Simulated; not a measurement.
## Amorphous Si0.8Ge0.2 (114 atoms): a reference run and its variants

Density of this cell: 2.89 g/cm³. The cell holds 114 atoms: 91 Si and 23 Ge. Cell: a = 13.435 Å, b = 13.435 Å, c = 13.435 Å, α = 90.0°, β = 90.0°, γ = 90.0°. 114 atoms (91 Si, 23 Ge) placed at random at 2.89 g/cm³, melted at 3500 K for 10 ps at fixed volume with the Tersoff potential (Tersoff, Phys. Rev. B 39, 5566 (1989)). Quenched from 3100 K to 500 K at 50 K/ps and fixed volume, held 5 ps, then minimised at fixed cell.

Geometry: as built.

Reference run: Kohn-Sham DFT, PBE, PAW (set soft_2), plane waves, cutoff 420 eV, Γ point, fermi-dirac smearing of 0.05 eV.

| Quantity | Value |
| --- | --- |
| r.m.s. force component | 0.2437 eV/Å |
| pressure | -1.942 GPa |
| gap (highest filled to lowest empty level) | 0.0178 eV |
| SCF cycles | 12 |
| time | 27 s on 8 threads of Arm Neoverse V2, shared host |

In doubt: the hybrid run may have settled on a false gap or state (in some of the runs), so the values of those runs are not to be relied on; a hybrid run on one k-point (in some of the runs), which bears on gaps, levels and energies.

**Question.** The same geometry is run again with each of these changes. How far do the results move, and how long does each run take?
- functional HSE06
- functional r2SCAN (500 eV)
- functional LDA
- functional PBE0
- functional PBEsol

Differences are against the plane-wave reference (Kohn-Sham DFT, PBE, PAW (set soft_2), plane waves), whose r.m.s. force component is 0.244 eV/Å. Times are for 8 threads of Arm Neoverse V2, shared host. The reference's time includes grids, which some other runs skip.

```csv
run,"Δ force, r.m.s. (meV/Å)",share of r.m.s. force (%),Δ pressure (GPa),cycles,time,host memory (GiB)
reference,-,-,-,12,27 s,3.2
functional HSE06,85.7,35.2,-1.83,35,8 min,9.3
functional r2SCAN (500 eV),76.8,31.5,-1.52,11,55 s,6.7
functional LDA,45.5,18.7,-3.36,11,23 s,3.0
functional PBE0,117,47.8,-2.07,75,18 min,9.4
functional PBEsol,26.1,10.7,-2.04,12,28 s,3.2
```

Among the changes of functional, dispersion, potentials or spin set against this reference that can be judged, functional r2SCAN (500 eV) moves the forces most, by 77 meV/Å r.m.s. (32 %). Left aside, for changing more than the model or being in doubt: functional HSE06 (86 meV/Å) and functional PBE0 (117 meV/Å). 

[Logs are printed without paths, hosts, clocks, repeated set-up lines and the standing remarks that a program may print on its own settings, such as how far it seeks lower states.]

[Hosts, paths, dates, database ids (printed as entryN), source tags and the programs' standing remarks are cut or masked in the printed files.]
